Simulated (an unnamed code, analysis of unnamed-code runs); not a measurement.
# Charge state 0 of C_P in BP (F-43m)

Wanted: the geometry of C_P at charge 0 in BP (F-43m), and the states that it brings. We take a cell of 64 host atoms with 1 P taken out and 1 C put in.

Method: plane-wave PAW DFT, r2SCAN; relaxation and single points of a defect supercell, in the unnamed code.

## 1. The structure

The cell holds 64 atoms: 32 B, 31 P and 1 C. Its edges and angles: a = 9.073 Å, b = 9.073 Å, c = 9.073 Å, α = 90.0°, β = 90.0°, γ = 90.0°. It derives from BP (space group F-43m). Nearest the centre at fractional (0.375, 0.375, 0.375): C8 at 0.00 Å, B12 at 1.96 Å, B19 at 1.96 Å, B34 at 1.96 Å, B57 at 1.96 Å, P7 at 3.21 Å, P6 at 3.21 Å, P5 at 3.21 Å.

Coordinates:

```xyz
64
Lattice="9.0728 0.0000 0.0000 0.0000 0.0000 -9.0728 0.0000 9.0728 0.0000" Properties=species:S:1:pos:R:3 pbc="T T T"
B     0.0000    0.0000    0.0000
B     0.0000    2.2682   -2.2682
B     2.2682    2.2682    0.0000
B     2.2682    0.0000   -2.2682
P     1.1341    3.4023   -1.1341
P     1.1341    1.1341   -3.4023
P     3.4023    1.1341   -1.1341
C     3.4023    3.4023   -3.4023
B     0.0000    4.5364    0.0000
B     0.0000    6.8046   -2.2682
B     2.2682    6.8046    0.0000
B     2.2682    4.5364   -2.2682
P     1.1341    7.9387   -1.1341
P     1.1341    5.6705   -3.4023
P     3.4023    5.6705   -1.1341
P     3.4023    7.9387   -3.4023
B     0.0000    0.0000   -4.5364
B     0.0000    2.2682   -6.8046
B     2.2682    2.2682   -4.5364
B     2.2682    0.0000   -6.8046
P     1.1341    3.4023   -5.6705
P     1.1341    1.1341   -7.9387
P     3.4023    1.1341   -5.6705
P     3.4023    3.4023   -7.9387
B     0.0000    4.5364   -4.5364
B     0.0000    6.8046   -6.8046
B     2.2682    6.8046   -4.5364
B     2.2682    4.5364   -6.8046
P     1.1341    7.9387   -5.6705
P     1.1341    5.6705   -7.9387
P     3.4023    5.6705   -5.6705
P     3.4023    7.9387   -7.9387
B     4.5364    0.0000    0.0000
B     4.5364    2.2682   -2.2682
B     6.8046    2.2682    0.0000
B     6.8046    0.0000   -2.2682
P     5.6705    3.4023   -1.1341
P     5.6705    1.1341   -3.4023
P     7.9387    1.1341   -1.1341
P     7.9387    3.4023   -3.4023
B     4.5364    4.5364    0.0000
B     4.5364    6.8046   -2.2682
B     6.8046    6.8046    0.0000
B     6.8046    4.5364   -2.2682
P     5.6705    7.9387   -1.1341
P     5.6705    5.6705   -3.4023
P     7.9387    5.6705   -1.1341
P     7.9387    7.9387   -3.4023
B     4.5364    0.0000   -4.5364
B     4.5364    2.2682   -6.8046
B     6.8046    2.2682   -4.5364
B     6.8046    0.0000   -6.8046
P     5.6705    3.4023   -5.6705
P     5.6705    1.1341   -7.9387
P     7.9387    1.1341   -5.6705
P     7.9387    3.4023   -7.9387
B     4.5364    4.5364   -4.5364
B     4.5364    6.8046   -6.8046
B     6.8046    6.8046   -4.5364
B     6.8046    4.5364   -6.8046
P     5.6705    7.9387   -5.6705
P     5.6705    5.6705   -7.9387
P     7.9387    5.6705   -5.6705
P     7.9387    7.9387   -7.9387
```

Known beforehand: the electronic dielectric constant, 9.30, and the static one, 9.45, computed on the host (DFPT, PBEsol, on the LDA cell), and a cell off the functional's own equilibrium shifts the ionic part.

The cell's shortest repeat is 9.1 Å.

Spin is on, and the cell's moment is fixed at 1 μB.

## 2. Geometry, r2SCAN

Each atom starts 0.05 Å or so off its site in a random direction: a symmetric start keeps its symmetry, and would miss off-centre moves and Jahn–Teller distortions. Forces are taken at the zone centre alone. The electron count is odd, so at least one spin is unpaired; this run locks the moment at 1 μB.

q0_M1.relax_smeared/input.yaml reads:

```yaml
crystal:
  lattice:
    - [4.53640391, 0.0, 0.0]
    - [0.0, 0.0, -4.53640391]
    - [0.0, 4.53640391, 0.0]
  atoms:
    - { symbol: B, position: [0.0, 0.0, 0.0] }
    - { symbol: B, position: [0.0, 0.5, 0.5] }
    - { symbol: B, position: [0.5, 0.0, 0.5] }
    - { symbol: B, position: [0.5, 0.5, 0.0] }
    - { symbol: P, position: [0.25, 0.25, 0.75] }
    - { symbol: P, position: [0.25, 0.75, 0.25] }
    - { symbol: P, position: [0.75, 0.25, 0.25] }
    - { symbol: P, position: [0.75, 0.75, 0.75] }
  supercell: [2, 2, 2]
  defects: [{ substitution: { at: 7, symbol: C } }]
basis:
  ecutwfc: 500
  xc_grid: 2
hamiltonian:
  xc: r2scan
kpoints:
  mp_grid: { grid: [1, 1, 1] }
magnetization:
  spin_polarized: true
  initial_magnetization: 1
  spin_locking: { lock_magnetization: hard }
scf:
  occupations: { method: fermi_dirac, width: 0.01 }
  max_iter: 60
output:
  forces: true
  charged_corrections: { epsilon: 9.3, static_epsilon: 9.45 }
relax:
  f_tol: 0.01
  max_steps: 80
  random_displacement: { amplitude: 0.05, seed: 9034 }
checkpoint:
  write: "../q0_M1.relax_smeared.run"
  compress: false
  write_wavefunctions: true
  write_every: 100000
```

Started as:

```bash
dft run input.yaml --threads 4 --pin off --max-ram 7536MiB --backend cpu --events-out ev --progress --plain --runs-dir out
```

Numbers of over 12 decimals in the logs are rounded to 6 here.

The program printed:

```text
[... repeated set-up lines and file paths are left out, and long positions are rounded to six places ...]
Warning: This run holds its total moment fixed (magnetization.spin_locking.lock_magnetization: hard) and mixes its density by anderson or broyden (scf.mixing.algorithm, typed or taken by auto). [...]
Engine: dft, aarch64-unknown-linux-gnu
Pseudopotentials: kind: paw
Pseudopotential: B, paw, valence charge 3, recommended cutoff 500 eV (meta_gga), B.paw
Pseudopotential: P, paw, valence charge 5, recommended cutoff 500 eV (meta_gga), P.paw
Pseudopotential: C, paw, valence charge 4, recommended cutoff 500 eV (meta_gga), C.paw
Functional definition: r2SCAN
  parameter k0 = 0.174
  parameter k1 = 0.065
  parameter a1 = 4.9479
  exchange = r2scan_x(k0 = k0, k1 = k1, a1 = a1)
  correlation = r2scan_c
Crystal: 64 atoms, lattice volume = 746.836 Å³
Basis set: ecut = 500 eV, 18949 PW (Γ), exchange–correlation on 144×144×144 points (8 copies of the dense FFT grid, shifted against one another)
Bands: 192, of which v1, the nominal top of the filled ones, is band 128 counted from 1 (127 counted from 0)
Symmetry: 1 space group operations
k-points: 1
Non-local potential: B, projectors of the file, l = 0: 2, l = 1: 2, l = 2: 1
Non-local potential: P, projectors of the file, l = 0: 2, l = 1: 2, l = 2: 2
Non-local potential: C, projectors of the file, l = 0: 2, l = 1: 2, l = 2: 1
PAW form: soft (Blöchl's): semilocal exchange-correlation on the pseudo side does not see the compensation charge
PAW frozen core: B, regenerated for the run's functional (the file was generated under x = pbe(κ = 0.804, μ = 0.219515), c = pbe(β = 0.066725))
PAW frozen core: P, regenerated for the run's functional (the file was generated under x = pbe(κ = 0.804, μ = 0.219515), c = pbe(β = 0.066725))
PAW frozen core: C, regenerated for the run's functional (the file was generated under x = pbe(κ = 0.804, μ = 0.219515), c = pbe(β = 0.066725))
PAW one-centre angular grid: B, 302 points (default); XC on 160 Gauss nodes
PAW one-centre angular grid: P, 302 points (default); XC on 160 Gauss nodes
PAW one-centre angular grid: C, 302 points (default); XC on 239 of its mesh's 2573 points in the sphere
Initial density: superposition of atomic densities (chi_scale 0.1, normalization cell, long waves kept (reshape's long-wave potential 0.14 eV rms))
Starting moments: Σ|m| = 1 μB on 64 of 64 sites
Initial wavefunctions: pseudopotential atomic-orbital guess
Functional: x = r2scan, c = r2scan; τ floored in thin density (d = 2e-4 eV/Å³)
SCF iter   1: F=—  HF=-28826.691146 eV  |F-HF|=—  |Δ(HF+E_count)|=         —  Δρ=4.40e-2 (↑4.40e-2 ↓4.31e-2)  dr2=5.87e1  dr2_τ=1.68e0  dr2_m=7.83e-3  M=1.000 μB ∫|m|=1.005 μB  β_m=1.20  ethr=3.10e-3  ⟨swp⟩=7.0  Hψ=1952  notcnv=0  defer=50
preconditioner: auto → Resta (q_TF=auto, 2.281 Å⁻¹)  ε∞=4.5  [insulator: Δε(μ)=0.059 eV  Ē_g=11.574 eV  σ=0.010 eV  W_gap=0.90  n_scr=146 (ndim 8)  ℏωp=21.7 eV  f_vac=0.000  D(μ)=9.34/eV (n_scr^D=32)  ε∞_Penn≈4.5]
spin=Collinear: Resta preconditioning applied to the charge; magnetization (m = ρ↑ − ρ↓) channel mixes plain (no charge-response kernel on spin).
SCF iter   2: F=—  HF=-28818.294202 eV  |F-HF|=—  |Δ(HF+E_count)|=    8.40e0  Δρ=3.03e-2 (↑3.03e-2 ↓3.02e-2)  dr2=2.69e1  dr2_τ=4.89e-2  dr2_m=3.49e-4  M=1.000 μB ∫|m|=1.183 μB  β_m=1.20  ethr=3.10e-3  ⟨swp⟩=2.0  Hψ=629  notcnv=0  defer=118  κ⁻¹=1.0e0(r=1)
SCF iter   3: F=—  HF=-28814.306329 eV  |F-HF|=—  |Δ(HF+E_count)|=    3.99e0  Δρ=1.05e-2 (↑1.04e-2 ↓1.05e-2)  dr2=3.00e0  dr2_τ=1.14e-2  dr2_m=5.75e-4  M=1.000 μB ∫|m|=1.296 μB  β_m=1.20  ethr=3.10e-3  ⟨swp⟩=2.0  Hψ=532  notcnv=0  defer=118  κ⁻¹=5.6e-2(r=2)
SCF iter   4: F=—  HF=-28814.247529 eV  |F-HF|=—  |Δ(HF+E_count)|=   5.88e-2  Δρ=5.31e-3 (↑5.30e-3 ↓5.31e-3)  dr2=8.61e-1  dr2_τ=2.06e-3  dr2_m=4.72e-5  M=1.000 μB ∫|m|=1.222 μB  β_m=1.20  ethr=1.17e-3  ⟨swp⟩=2.5  Hψ=372  notcnv=0  defer=118  κ⁻¹=7.7e-3(r=3)
SCF iter   5: F=—  HF=-28814.204088 eV  |F-HF|=—  |Δ(HF+E_count)|=   4.34e-2  Δρ=1.16e-3 (↑1.02e-3 ↓1.16e-3)  dr2=1.73e-2  dr2_τ=8.20e-4  dr2_m=1.82e-4  M=1.000 μB ∫|m|=1.154 μB  β_m=1.20  ethr=3.38e-4  ⟨swp⟩=2.5  Hψ=486  notcnv=0  defer=118  κ⁻¹=6.8e-5(r=4)
SCF iter   6: F=—  HF=-28814.208928 eV  |F-HF|=—  |Δ(HF+E_count)|=   4.84e-3  Δρ=6.30e-4 (↑6.30e-4 ↓5.81e-4)  dr2=5.75e-3  dr2_τ=2.12e-4  dr2_m=3.43e-5  M=1.000 μB ∫|m|=1.207 μB  β_m=1.20  ethr=6.79e-6  ⟨swp⟩=3.5  Hψ=607  notcnv=0  defer=118  κ⁻¹=4.7e-5(r=5)
SCF iter   7: F=—  HF=-28814.212110 eV  |F-HF|=—  |Δ(HF+E_count)|=   3.18e-3  Δρ=2.47e-4 (↑2.47e-4 ↓2.14e-4)  dr2=8.59e-4  dr2_τ=1.69e-5  dr2_m=2.14e-5  M=1.000 μB ∫|m|=1.216 μB  β_m=1.20  ethr=2.26e-6  ⟨swp⟩=3.0  Hψ=707  notcnv=0  defer=118  κ⁻¹=1.9e-5(r=6)
SCF iter   8: F=—  HF=-28814.213338 eV  |F-HF|=—  |Δ(HF+E_count)|=   1.23e-3  Δρ=7.60e-5 (↑6.67e-5 ↓7.60e-5)  dr2=9.79e-5  dr2_τ=1.43e-6  dr2_m=2.38e-6  M=1.000 μB ∫|m|=1.198 μB  β_m=1.20  ethr=3.37e-7  ⟨swp⟩=2.0  Hψ=521  notcnv=0  defer=118  κ⁻¹=3.6e-6(r=7)
SCF iter   9: F=—  HF=-28814.213361 eV  |F-HF|=—  |Δ(HF+E_count)|=   2.29e-5  Δρ=2.80e-5 (↑2.80e-5 ↓2.10e-5)  dr2=1.15e-5  dr2_τ=6.39e-7  dr2_m=7.45e-7  M=1.000 μB ∫|m|=1.197 μB  β_m=1.20  ethr=3.84e-8  ⟨swp⟩=2.5  Hψ=546  notcnv=0  defer=118  κ⁻¹=8.7e-7(r=8)
SCF iter  10: F=—  HF=-28814.213350 eV  |F-HF|=—  |Δ(HF+E_count)|=   1.10e-5  Δρ=1.28e-5 (↑1.03e-5 ↓1.28e-5)  dr2=2.14e-6  dr2_τ=1.97e-7  dr2_m=2.53e-7  M=1.000 μB ∫|m|=1.198 μB  β_m=1.20  ethr=9.80e-10  ⟨swp⟩=5.0  Hψ=1129  notcnv=0  κ⁻¹=1.2e-7(r=8)
SCF iter  11: F=—  HF=-28814.213348 eV  |F-HF|=—  |Δ(HF+E_count)|=   1.93e-6  Δρ=1.02e-5 (↑7.05e-6 ↓1.02e-5)  dr2=1.51e-6  dr2_τ=8.40e-8  dr2_m=6.55e-8  M=1.000 μB ∫|m|=1.198 μB  β_m=1.20  ethr=8.40e-10  ⟨swp⟩=4.0  Hψ=939  notcnv=0  κ⁻¹=1.5e-7(r=8)
SCF iter  12: F=-28814.213346 eV  HF=-28814.213347 eV  |F-HF|=8.06e-7  |Δ(HF+E_count)|=   1.37e-6  Δρ=5.56e-6 (↑4.78e-6 ↓5.56e-6)  dr2=5.66e-7  dr2_τ=2.62e-8  dr2_m=5.47e-9  M=1.000 μB ∫|m|=1.197 μB  ethr=5.91e-10  ⟨swp⟩=4.0  Hψ=905  notcnv=0
SCF 1 converged in 12 iterations: F = -28814.213346 eV  dr2 = 5.66e-7
  greatest PAW one-centre occupation: 0.772 electrons in one spin orbital (limit 2), on the P atom at site 55 (counted from 0), in its partial waves of l = 0
relax step   1: F+E_penalty+E_count = -28814.21334582 eV  Δ(F+E_penalty+E_count) = +0.000e0 eV  max|allowed force component| = 2.189e0 eV/Å  Δτ_max = 0.0000 Å  (12 SCF iters, dr2 threshold 2.50e-6 eV, accepted)
[... the SCF cycles and remarks between the steps are left out from here to the last step ...]
relax step   2: F+E_penalty+E_count = -28816.64368691 eV  Δ(F+E_penalty+E_count) = -2.430e0 eV  max|allowed force component| = 1.161e0 eV/Å  Δτ_max = 0.1963 Å  (8 SCF iters, dr2 threshold 1.00e-4 eV, accepted)
relax step   3: F+E_penalty+E_count = -28817.20574865 eV  Δ(F+E_penalty+E_count) = -5.621e-1 eV  max|allowed force component| = 2.892e-1 eV/Å  Δτ_max = 0.1098 Å  (7 SCF iters, dr2 threshold 8.42e-5 eV, accepted)
relax step   4: F+E_penalty+E_count = -28817.18059163 eV  Δ(F+E_penalty+E_count) = +2.516e-2 eV  max|allowed force component| = 5.593e-1 eV/Å  Δτ_max = 0.0652 Å  (8 SCF iters, dr2 threshold 5.23e-6 eV, rejected (line search))
relax step   5: F+E_penalty+E_count = -28817.23900416 eV  Δ(F+E_penalty+E_count) = -3.326e-2 eV  max|allowed force component| = 6.764e-2 eV/Å  Δτ_max = 0.0214 Å  (11 SCF iters, accepted)
relax step   6: F+E_penalty+E_count = -28817.24110125 eV  Δ(F+E_penalty+E_count) = -2.097e-3 eV  max|allowed force component| = 1.746e-2 eV/Å  Δτ_max = 0.0046 Å  (8 SCF iters, dr2 threshold 2.86e-7 eV, accepted)
relax step   7: F+E_penalty+E_count = -28817.24122298 eV  Δ(F+E_penalty+E_count) = -1.217e-4 eV  max|allowed force component| = 5.816e-3 eV/Å  Δτ_max = 0.0011 Å  (6 SCF iters, accepted)
SCF iter   1: F=—  HF=-28817.241233 eV  |F-HF|=—  |Δ(HF+E_count)|=         —  Δρ=1.44e-5 (↑1.10e-5 ↓1.44e-5)  dr2=3.64e-6  dr2_τ=4.99e-7  dr2_m=8.44e-8  M=1.000 μB ∫|m|=1.180 μB  β_m=1.20  ethr=1.26e-8  ⟨swp⟩=4.0  Hψ=881  notcnv=0  defer=116
SCF iter   2: F=—  HF=-28817.241234 eV  |F-HF|=—  |Δ(HF+E_count)|=   9.01e-7  Δρ=9.73e-6 (↑8.85e-6 ↓9.73e-6)  dr2=1.89e-6  dr2_τ=4.30e-9  dr2_m=6.76e-9  M=1.000 μB ∫|m|=1.180 μB  β_m=1.20  ethr=1.43e-9  ⟨swp⟩=2.0  Hψ=569  notcnv=0  defer=116  κ⁻¹=1.0e0(r=1)
SCF iter   3: F=—  HF=-28817.241234 eV  |F-HF|=—  |Δ(HF+E_count)|=   2.66e-7  Δρ=4.58e-6 (↑4.58e-6 ↓4.17e-6)  dr2=3.74e-7  dr2_τ=1.14e-9  dr2_m=1.05e-9  M=1.000 μB ∫|m|=1.180 μB  β_m=1.20  ethr=7.43e-10  ⟨swp⟩=2.0  Hψ=474  notcnv=0  defer=116  κ⁻¹=2.2e-1(r=2)
SCF iter   4: F=—  HF=-28817.241234 eV  |F-HF|=—  |Δ(HF+E_count)|=   3.43e-8  Δρ=1.33e-6 (↑1.33e-6 ↓9.11e-7)  dr2=2.46e-8  dr2_τ=8.48e-11  dr2_m=1.48e-9  M=1.000 μB ∫|m|=1.180 μB  β_m=1.20  ethr=3.92e-11  ⟨swp⟩=3.0  Hψ=1142  notcnv=0  κ⁻¹=8.0e-3(r=3)
SCF iter   5: F=-28817.241234 eV  HF=-28817.241234 eV  |F-HF|=1.50e-9  |Δ(HF+E_count)|=   1.07e-8  Δρ=4.85e-7 (↑4.25e-7 ↓4.85e-7)  dr2=3.66e-9  dr2_τ=1.40e-11  dr2_m=1.58e-10  M=1.000 μB ∫|m|=1.180 μB  ethr=9.63e-12  ⟨swp⟩=4.0  Hψ=963  notcnv=0
SCF 8 converged in 5 iterations: F = -28817.241234 eV  dr2 = 3.66e-9
relax step   8: F+E_penalty+E_count = -28817.24123401 eV  Δ(F+E_penalty+E_count) = -1.103e-5 eV  max|allowed force component| = 1.647e-3 eV/Å  Δτ_max = 0.0004 Å  (5 SCF iters, accepted)
NSCF: frozen V_eff on 1 k-points
the band table was solved once a step of the walk had ended and its energy, with any forces and stress, was formed, with the checks that follow a solve (2022 applications of the Hamiltonian). They found nothing against the state; [...]
iter 1 solved again at ethr=1.44e-12 eV; its pass at ethr=3.10e-3 eV (dr2=3.68e-9 eV) is discarded
SCF iter   1: F=—  HF=-28817.241234 eV  |F-HF|=—  |Δ(HF+E_count)|=         —  Δρ=4.84e-7 (↑4.25e-7 ↓4.84e-7)  dr2=3.67e-9  dr2_τ=1.41e-11  dr2_m=1.56e-10  M=1.000 μB ∫|m|=1.180 μB  β_m=1.20  ethr=1.44e-12  ⟨swp⟩=2.0  Hψ=1214  notcnv=0
SCF iter   2: F=-28817.241234 eV  HF=-28817.241234 eV  |F-HF|=7.86e-10  |Δ(HF+E_count)|=   1.46e-9  Δρ=3.54e-7 (↑3.21e-7 ↓3.54e-7)  dr2=2.12e-9  dr2_τ=5.12e-12  dr2_m=1.93e-11  M=1.000 μB ∫|m|=1.180 μB  ethr=1.44e-12  ⟨swp⟩=2.0  Hψ=647  notcnv=0
SCF 9 converged in 2 iterations: F = -28817.241234 eV  dr2 = 2.12e-9
NSCF: frozen V_eff on 1 k-points
the band table was solved once a step of the walk had ended and its energy, with any forces and stress, was formed, with the checks that follow a solve (1445 applications of the Hamiltonian). They found nothing against the state; [...]
SCF converged after 2 iterations
Stability not checked: this state was not tested for a lower state beside it, because the mixer in use, unlike msr1, does not test its closes by its own steps (another_mixer; see scf.mixing.algorithm and scf.lower_state_search)
Magnetization: 1.0000 μB (128.0000 up, 127.0000 down)
Absolute magnetization: 1.1822 μB (∫|ρ↑−ρ↓|, with the PAW one-centre terms)
Spin contamination: 0.0009 ħ² per cell (⟨S²⟩ above its minimum at these occupations)
Per-site moments (μB) at R_I (Å): [(0.011311, 0.808557), (0.012432, 0.806964), (0.010716, 0.806815), [... 61 left out ...]
Free energy (F): -28817.241234 eV
Harris-Foulkes:  -28817.241234 eV  (|F-HF|=7.86e-10)
Internal energy: -28817.241233 eV  (E = F + TS)
E sigma→0 (E₀):  -28817.241234 eV
Entropy (-TS):   -0.000001 eV (-0.000 meV/atom)
Fermi energy:    9.340330 (↑ 9.968052, ↓ 9.276250) eV
--- Per-component energies (eV) ---
  E_band       = 596.278147
  E_kinetic    = 3902.999032
  E_local      = -2222.622519  (includes V_loc(G=0)·N_el)
  E_nonlocal   = 1400.888096
  E_hartree    = 572.540825
  E_xc         = -2897.445586
  E_vxc        = -3450.408920  (∫ρ·V_xc dr)
  E_paw        = -20510.575872  (= ΣΔE_a)
  E_vpaw       = -337.532205  (= ΣTr[D̂ρ^β])
  E_aug_tail   = -0.000029  (compensation charges beyond the density's cutoff)
  E_vtau       = 157.873056  (kinetic-family band-sum trace: ∫τ·v_τ [+ j·A + Jᵃ·Aᵃ] dr)
  E_ewald      = -9059.594153
  E_core_change = -3.431027  (= ΣΔE_core)
  E_smearing   = -0.000001  (= −TS)
  E_closure    = -0.000000  (closes the sum)
  Σ components = -28817.241234   (vs F -28817.241234, Δ=0.00e0)
--- Forces (eV/Å), atoms counted from 1 ---
  atom   1  B     -0.00033002     0.00002876     0.00044435
  atom   2  B     -0.00011467    -0.00037773     0.00040440
  [... 2 atoms left out ...]
  atom   5  P      0.00020499     0.00029068    -0.00062266
  [... 2 atoms left out ...]
  atom   8  C     -0.00025080    -0.00024001    -0.00168428
  [... 3 atoms left out ...]
  atom  12  B     -0.00068353     0.00061056     0.00083788
  [... 1 atom left out ...]
  atom  14  P      0.00028783    -0.00026318    -0.00020951
  atom  15  P      0.00019592    -0.00007388    -0.00072237
  [... 3 atoms left out ...]
  atom  19  B      0.00038114     0.00064065     0.00131895
  [... 3 atoms left out ...]
  atom  23  P      0.00040404    -0.00035970    -0.00074961
  [... 7 atoms left out ...]
  atom  31  P      0.00019511     0.00032356    -0.00044369
  [... 2 atoms left out ...]
  atom  34  B      0.00058497    -0.00047062     0.00118609
  [... 22 atoms left out ...]
  atom  57  B      0.00003431     0.00008243     0.00078739
  [... 7 atoms left out ...]
  max |Σ_I F_I| component: 2.12e-3 eV/Å
--- Band table (eV) ---
  k-point 0 ↑: bands = ["-7.1045", "-5.5582", "-5.5582", "-5.5544", [... 184 left out ...] "16.0181", "16.0698", "16.0698", "16.0832"]
  k-point 0 ↓: bands = ["-7.0876", "-5.5403", "-5.5403", "-5.5352", [... 184 left out ...] "16.0505", "16.0868", "16.0868", "16.1142"]
--- Relaxed structure (8 steps of the walk, 7 accepted, 0 SCFs on fresh bases) ---
  F+E_penalty+E_count = -28817.24123401 eV   max|allowed force component| = 1.647e-3 eV/Å
  atoms:
    - { symbol: B, position: [-0.000252, 0.000407, -0.000559] }
    - { symbol: B, position: [-6.143786947071635e-5, 0.250242, 0.249082] }
    [... 2 atoms left out ...]
    - { symbol: P, position: [0.129604, 0.128653, 0.374728] }
    [... 2 atoms left out ...]
    - { symbol: C, position: [0.376597, 0.373574, 0.376293] }
    [... 3 atoms left out ...]
    - { symbol: B, position: [0.265050, 0.266265, 0.483607] }
    [... 1 atom left out ...]
    - { symbol: P, position: [0.129604, 0.375140, 0.621217] }
    - { symbol: P, position: [0.375898, 0.128357, 0.621514] }
    [... 3 atoms left out ...]
    - { symbol: B, position: [0.264568, 0.485616, 0.264262] }
    [... 3 atoms left out ...]
    - { symbol: P, position: [0.376107, 0.620648, 0.129225] }
    [... 7 atoms left out ...]
    - { symbol: P, position: [0.375034, 0.620572, 0.621215] }
    [... 2 atoms left out ...]
    - { symbol: B, position: [0.483911, 0.266267, 0.264744] }
    [... 22 atoms left out ...]
    - { symbol: B, position: [0.483916, 0.485138, 0.483611] }
    [... 7 atoms left out ...]
```

The job ended after 1.9 min (4 threads of Arm Neoverse V2, shared host; peak memory 1.6 GiB).

Step by step:

| step | energy less that of the first step (eV) | largest force component (eV/Å) |
| --- | --- | --- |
| 1 | 0.0000 | 2.1891 |
| 2 | -2.4303 | 1.1608 |
| 3 | -2.9924 | 0.2892 |
| 4 | -2.9672 | 0.5593 |
| 5 | -3.0257 | 0.0676 |
| 6 | -3.0278 | 0.0175 |
| 7 | -3.0279 | 0.0058 |
| 8 | -3.0279 | 0.0016 |

Relaxation step 4 was tried and not accepted.

The atoms that moved most (Å, from the sites as typed, ahead of the random displacement, the mean shift of all atoms taken out):

| atom | dx | dy | dz | length |
| --- | --- | --- | --- | --- |
| B34 | -0.147 | 0.135 | -0.147 | 0.248 |
| B12 | 0.136 | -0.147 | -0.147 | 0.248 |
| B57 | -0.147 | -0.147 | 0.135 | 0.248 |
| B19 | 0.131 | 0.131 | 0.131 | 0.227 |
| P23 | 0.009 | 0.040 | 0.040 | 0.057 |
| P21 | 0.040 | 0.009 | 0.040 | 0.057 |
| P6 | 0.040 | 0.040 | 0.009 | 0.057 |
| P53 | -0.033 | -0.001 | 0.041 | 0.052 |

The largest force component ends at 0.0016 eV/Å, within the tolerance of 0.01 eV/Å. The energy fell by 3.03 eV, counted from the randomly displaced start.

Neighbours of C8 at the end:

| atom | distance (Å) |
| --- | --- |
| B34 | 1.709 |
| B12 | 1.709 |
| B57 | 1.709 |
| B19 | 1.761 |
| P37 | 3.146 |
| P15 | 3.146 |
| P46 | 3.146 |
| P7 | 3.156 |
| P5 | 3.156 |
| P38 | 3.156 |
| P14 | 3.156 |
| P53 | 3.156 |
| P31 | 3.156 |
| P6 | 3.170 |
| P23 | 3.170 |
| P21 | 3.170 |

(Part 1 of 2 ends here.)

[Logs are printed without paths, hosts, clocks, repeated set-up lines and the standing remarks that a program may print on its own settings, such as how far it seeks lower states.]

[Hosts, paths, dates, database ids (printed as entryN), source tags and the programs' standing remarks are cut or masked in the printed files.]

[A defect's name tells the site on which it was built; relaxed atoms can leave that site.]

[For some hosts the program warned that the k-mesh of the response run may be too coarse for force constants and the static dielectric constant; such warnings are not shown here.]
